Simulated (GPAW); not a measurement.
**Dielectric function and optical constants of ZrSe2**

Wanted: where ZrSe2 starts to absorb, how strongly, and its refractive index. The cell comes from an older database entry, whose edges can differ from later determinations, mostly by under a per cent.

Method: DFT, PBE, plane-wave PAW (GPAW data sets), scalar-relativistic, RPA, optical limit, in GPAW 26.7.0.

The database entry behind the starting cell differs from later determinations by our own check (c about 0.8 % long), so it need not match the best structure at ambient conditions.

### 1. Starting point

It takes space group P-3m1 (No. 164, trigonal). Conventional cell: a = 3.798 Å, b = 3.798 Å, c = 6.192 Å, α = 90.00°, β = 90.00°, γ = 120.00°. Nearest to Zr lie 6 Se at 2.68 Å. Nearest to Se lie 3 Zr at 2.68 Å. Farther neighbours and most contacts between anions are not listed.

As a file:

```xyz
3
Lattice="3.7980 0.0000 0.0000 -1.8990 3.2892 0.0000 0.0000 0.0000 6.1920" Properties=species:S:1:pos:R:3 pbc="T T T"
Zr    0.0000    0.0000    0.0000
Se    1.8990    1.0964    4.6440
Se    0.0000    2.1928    1.5480
```

### 2. Bands for the response

The response needs many more empty bands than the density does.

This step: DFT, PBE, plane-wave PAW (GPAW data sets), scalar-relativistic, bands at fixed density (GPAW 26.7.0).

Contents of nscf.py:

```python
from ase.dft.bandgap import bandgap
from gpaw import GPAW, FermiDirac

calc = GPAW('gs.gpw').fixed_density(kpts={'size': (9, 9, 5), 'gamma': True}, nbands=74, convergence={'bands': 68},
                                    occupations=FermiDirac(0.001), txt='nscf.txt')
print('gap (eV)', bandgap(calc, output=None)[0])
print('direct gap (eV)', bandgap(calc, direct=True, output=None)[0])
print('top band over the Fermi level (eV)', min(calc.get_eigenvalues(kpt=k)[67] for k in range(len(calc.get_ibz_k_points()))) - calc.get_fermi_level())
calc.write('full.gpw', mode='all')
```

The run is started by

```
> OMP_NUM_THREADS=1 python nscf.py
```

Numbers of over 12 decimals in the logs are rounded to 6 here.

The program printed:

```text
Diagonalizing LCAO Hamiltonian
Converting LCAO to pw mode
convergence criteria:
- Maximum integral of absolute [eigenst]ate change: 4e-08 eV^2 / valence electron
maximum number of iterations: 150

SCF iterations
|iter     |      energy | eigst |  dens |
|iter:   1||             | +3.88 |       |
|iter:   2||             | +2.66 |       |
|iter:   3||             | +1.59 |       |
|iter:   4||             | +0.61 |       |
|iter:   5||             | -0.05 |       |
|iter:   6||             | -0.55 |       |
|iter:   7||             | -1.02 |       |
|iter:   8||             | -1.44 |       |
|iter:   9||             | -1.89 |       |
|iter:  10||             | -2.33 |       |
|iter:  11||             | -2.81 |       |
|iter:  12||             | -3.30 |       |
|iter:  13||             | -3.80 |       |
|iter:  14||             | -4.32 |       |
|iter:  15||             | -4.84 |       |
|iter:  16||             | -5.34 |       |
|iter:  17||             | -5.87 |       |
|iter:  18||             | -6.37 |       |
|iter:  19||             | -6.85 |       |
|iter:  20||             | -7.26 |       |
|iter:  21||             | -7.48c|       |
SCF steps: 21
  __  _  _
 | _ |_)|_||  |
 |__||  | ||/\| - 26.7.0

Versions:
  Python: 3.12.14
  ASE:    3.29.0
  Numpy:  2.5.5
  Scipy:  1.18.1
  Libxc:  7.0.0

Input parameters:
  mode=PW(ecut=500.0),
  convergence={'bands': 68},
  gpts=array([20, 20, 32]),
  kpts=MonkhorstPack(size=(9, 9, 5), gamma=True),
  maxiter=150,
  nbands=74,
  occupations=Occupations(name='fermi-dirac', width=0.001, fixmagmom=False),
  parallel={},
  xc=XC(name='PBE')

--- standard output ---
gap (eV) 0.408858
direct gap (eV) 1.054172
top band over the Fermi level (eV) 38.091479
```

Wall time 3.3 min (1 thread of Arm Neoverse V1, shared host); peak memory 0.29 GiB.

Read-outs, printed or worked out from the files:

```
gap on the k-mesh      : 0.4089 eV
direct gap on the mesh : 1.054 eV
```

### 3. Dielectric function, RPA

Local fields let the induced charge screen the field inside the cell, which as a rule lowers ε, most along directions where the density is uneven.

This step: DFT, PBE, plane-wave PAW (GPAW data sets), scalar-relativistic, RPA, optical limit (GPAW 26.7.0).

Contents of df.py:

```python
from gpaw.response.df import DielectricFunction

df = DielectricFunction('full.gpw', frequencies={'type': 'nonlinear', 'domega0': 0.03, 'omega2': 8},
                        ecut=50,
                        eta=0.15,
                        nbands=68,
                        txt='df.txt')
for direction in ['x', 'z']:
    df.get_dielectric_function(xc='RPA', direction=direction, filename=f'df_{direction}.csv')
```

The run is started by

```
> OMP_NUM_THREADS=1 python df.py
```

The program printed:

```text
Using integrator: PointIntegrator
NonLinearFrequencyDescriptor(from 0.000 to 90.926 eV, 532 points)
Nonperiodic BCs:  [False False False]
Using integrator: PointIntegrator
NonLinearFrequencyDescriptor(from 0.000 to 90.926 eV, 532 points)
Nonperiodic BCs:  [False False False]

Calculating chi0 body with:
    Ground state adapter containing:
    Number of spins: 1
    Number of kpoints: 405
    Number of irreducible kpoints: 50
    Number of completely occupied states: 12
    Number of partially occupied states: 12

    Linear response parametrization:
    q_c: [0.0, 0.0, 0.0]
    Number of frequency points: 532
    Planewave cutoff: 50.0
    Number of bands: 68
    Number of planewaves: 67
    Broadening (eta): 0.15

Integrating chi0 body.

Symmetries of q_c:
    Direct symmetries (Uq -> q): 12
    Indirect symmetries (TUq -> q): 0
In total 12 allowed symmetries.

50 groups of equivalent kpoints. 87.654321% reduction.

Integral kind: spectral function

Calculating chi0 optical extensions with:
    Ground state adapter containing:
    Number of spins: 1
    Number of kpoints: 405
    Number of irreducible kpoints: 50
    Number of completely occupied states: 12
    Number of partially occupied states: 12

    Linear response parametrization:
    Number of frequency points: 532
    Planewave cutoff: 50.0
    Number of bands: 68
    Number of planewaves: 67
    Broadening (eta): 0.15
Integrating chi0 head and wings.

Symmetries of q_c:
    Direct symmetries (Uq -> q): 12
    Indirect symmetries (TUq -> q): 0
In total 12 allowed symmetries.

50 groups of equivalent kpoints. 87.654321% reduction.

Integral kind: spectral function wings
```

Wall time 18 s (1 thread); peak memory 0.35 GiB.

Read-outs, printed or worked out from the files:

| Property | Result |
| --- | --- |
| electronic dielectric constant ε∞, mean over x, y and z (by symmetry where fewer were run) | 12.56 |

Sum at mesh points, not converged in k; values under the direct gap are tails of Lorentzian lines. Table of Im ε by photon energy; read off at these points:

```
photon energy (eV)  E ∥ x   E ∥ z
             0.000      0       0
             0.250  0.295  0.0587
             0.500  0.706   0.136
             0.750   1.54   0.272
             1.000   4.55   0.648
             1.250   9.20    1.92
             1.500   13.9    3.00
             1.750   22.4    4.20
             1.840   22.2    4.64
             2.000   20.5    4.27
             2.250   8.81    2.21
             2.500   6.84    1.92
             2.750   6.71    2.14
             3.000   6.57    2.54
             3.250   4.47    1.64
             3.500   5.82    1.63
             3.750   6.34    1.82
             4.000   7.29    2.32
             4.250   7.62    2.81
             4.500   8.78    3.14
             4.750   8.19    3.19
             5.000   9.18    2.94
             5.173   10.3    2.94
             5.250   10.0    2.99
             5.500   8.29    3.25
             5.750   7.77    3.36
             6.000   6.94    3.43
             6.250   5.88    4.00
             6.500   4.94    4.01
             6.750   4.40    3.69
             7.000   3.84    4.32
             7.250   3.44    5.17
             7.500   3.40    5.30
             7.750   3.28    5.24
             8.000   3.20    4.83
             8.250   3.18    4.37
             8.500   3.58    5.27
             8.750   3.52    5.78
             8.959   3.19    6.55
             9.000   3.19    6.52
             9.250   3.01    5.45
             9.500   2.66    4.83
             9.750   2.63    4.00
            10.000   2.19    3.17
            10.250   1.79    2.64
            10.500   1.55    2.59
            10.750   1.41    2.58
            11.000   1.51    2.09
            11.250   1.56    1.95
            11.500   1.61    1.96
            11.750   1.67    1.92
            12.000   1.69    2.02
            12.250   1.76    1.80
            12.500   1.82    1.87
            12.750   1.75    2.15
            13.000   1.45    2.06
            13.250   1.34    2.13
            13.500   1.28    2.12
            13.750   1.36    2.06
```

The reflectivity at normal incidence has structure finer than the step of the table below, so its rows give means over 0.5 eV, whole bins alone (the curve runs from 0 to 14.0 eV). Peaks (eV: height): E ∥ x 2.10: 54.0, 6.02: 42.5, 10.17: 36.4, 12.92: 26.6; E ∥ z 1.77: 24.6, 2.86: 17.1, 7.85: 25.5, 9.82: 37.3, 10.81: 30.3.

Sum at mesh points, not converged in k. Reflectivity at normal incidence against photon energy; means over each step:

```
photon energy (eV)  E ∥ x (%)  E ∥ z (%)
               0.5       36.9       19.6
               1.0       41.4       21.9
               1.5       46.4       23.6
               2.0       51.8       20.5
               2.5       32.4       15.1
               3.0       27.4       15.6
               3.5       25.9       15.1
               4.0       29.9       17.8
               4.5       33.7       18.8
               5.0       36.3       17.7
               5.5       40.3       18.4
               6.0       41.5       19.2
               6.5       40.5       20.3
               7.0       36.5       21.9
               7.5       30.7       24.8
               8.0       27.6       24.1
               8.5       27.8       25.0
               9.0       32.0       32.7
               9.5       33.0       35.9
              10.0       35.8       35.6
              10.5       32.0       28.8
              11.0       22.3       27.5
              11.5       19.6       21.3
              12.0       19.5       19.9
              12.5       21.9       17.1
              13.0       25.7       19.6
              13.5       22.5       22.7
```

The loss function −Im 1/ε at q → 0 has structure finer than the step of the table below, so its rows give means over 0.5 eV, whole bins alone (the curve runs from 0 to 14.0 eV). Peaks (eV: height): E ∥ x 10.88: 0.666; E ∥ z 2.13: 0.147, 12.34: 0.564.

Sum at mesh points, not converged in k; values under the direct gap are tails of Lorentzian lines. The loss function −Im 1/ε at q → 0 by energy loss; means over each step:

```
energy loss (eV)    E ∥ x    E ∥ z
             0.5  0.00267  0.00318
             1.0   0.0113   0.0133
             1.5   0.0238   0.0482
             2.0   0.0557    0.113
             2.5    0.128   0.0871
             3.0    0.130   0.0962
             3.5   0.0955   0.0685
             4.0   0.0907   0.0703
             4.5   0.0948   0.0959
             5.0   0.0982    0.110
             5.5    0.118    0.109
             6.0    0.140    0.113
             6.5    0.179    0.131
             7.0    0.235    0.120
             7.5    0.284    0.144
             8.0    0.309    0.176
             8.5    0.283    0.160
             9.0    0.290    0.158
             9.5    0.328    0.201
            10.0    0.363    0.276
            10.5    0.526    0.365
            11.0    0.649    0.440
            11.5    0.617    0.511
            12.0    0.589    0.512
            12.5    0.547    0.521
            13.0    0.626    0.476
            13.5    0.736    0.465
```

Sum at mesh points, not converged in k; values under the direct gap are tails of Lorentzian lines. Table of Im ε, E ∥ x by photon energy; read off at these points:

```
photon energy (eV)  without local fields  with local fields
              0.00                     0                  0
              0.50                 0.793              0.706
              1.00                  5.20               4.55
              1.50                  16.3               13.9
              1.73                  24.8               22.3
              1.77                  24.7               22.4
              2.00                  21.0               20.5
              2.50                  7.18               6.84
              3.00                  6.34               6.57
              3.50                  6.12               5.82
              4.00                  7.85               7.29
              4.50                  9.78               8.78
              5.00                  10.0               9.18
              5.17                  11.0               10.3
              5.50                  8.54               8.29
              6.00                  6.84               6.94
              6.50                  4.93               4.94
              7.00                  3.97               3.84
              7.50                  3.58               3.40
              8.00                  3.43               3.20
              8.50                  4.03               3.58
              9.00                  3.73               3.19
              9.50                  3.22               2.66
             10.00                  2.75               2.19
             10.50                  2.16               1.55
             11.00                  2.33               1.51
             11.50                  2.48               1.61
             12.00                  2.48               1.69
             12.50                  2.34               1.82
             13.00                  1.69               1.45
             13.50                  1.57               1.28
```

From ε follow the optical constants at some laser and lamp lines:

```
wavelength (nm)   n x    k x  R (%) x   1/α x   n z    k z  R (%) z   1/α z
           1064  4.59  0.952     42.9   89 nm  2.84  0.244     23.2  346 nm
            532  1.92  1.894     36.6   22 nm  2.07  0.484     14.3   87 nm
            450  2.35  1.431     29.2   25 nm  2.24  0.480     16.4   75 nm
            405  2.11  1.398     27.4   23 nm  2.07  0.564     15.0   57 nm
            365  2.52  0.986     24.6   29 nm  2.16  0.369     14.6   79 nm
            248  2.54  1.809     35.7   11 nm  2.15  0.684     17.3   29 nm
            193  1.37  1.955     41.9  7.9 nm  2.16  0.972     21.0   16 nm
```

Below the direct gap, k and the depth come from the tails of the Lorentzian lines, not from transitions.

Rows near the edge hang on the gap, which this functional as a rule makes too small, and phonon-assisted absorption is left out.

### 4. What came out

- electronic dielectric constant ε∞, mean over x, y and z (by symmetry where fewer were run) (RPA): 12.6

What this shows: At this level (PBE, RPA) ZrSe2 has a mean ε∞ = 12.6 and n = 4.33 at 1550 nm (E ∥ x). On the mesh the gap is 0.41 eV and the least direct gap 1.05 eV, so on this mesh the band edges lie at different points. Local fields change the static value along x from 16.89 to 15.61 (-8 %). The static values by axis are 15.61 (x), 6.48 (z). Excitons and phonon-assisted transitions are missing; PBE gaps are as a rule too small, which pulls the onset down and ε∞ up. In this version of GPAW the matrix elements of the optical limit are incomplete, which can lower ε − 1 by up to a tenth where first-row anions or d states rule, and shift it by more in d metals. The sum runs over mesh points 0.21 Å⁻¹ apart with no interpolation, so peaks are partly noise of the mesh; over so small a direct gap single mesh points weigh heavily, so ε∞, n and their changes from run to run can be far off.

[Machine, clock and banner lines and Python warnings are left out of the logs.]

[Logs are printed without paths, hosts, clocks, repeated set-up lines and the standing remarks that a program may print on its own settings, such as how far it seeks lower states.]

[Hosts, paths, dates, database ids (printed as entryN), source tags and the programs' standing remarks are cut or masked in the printed files.]
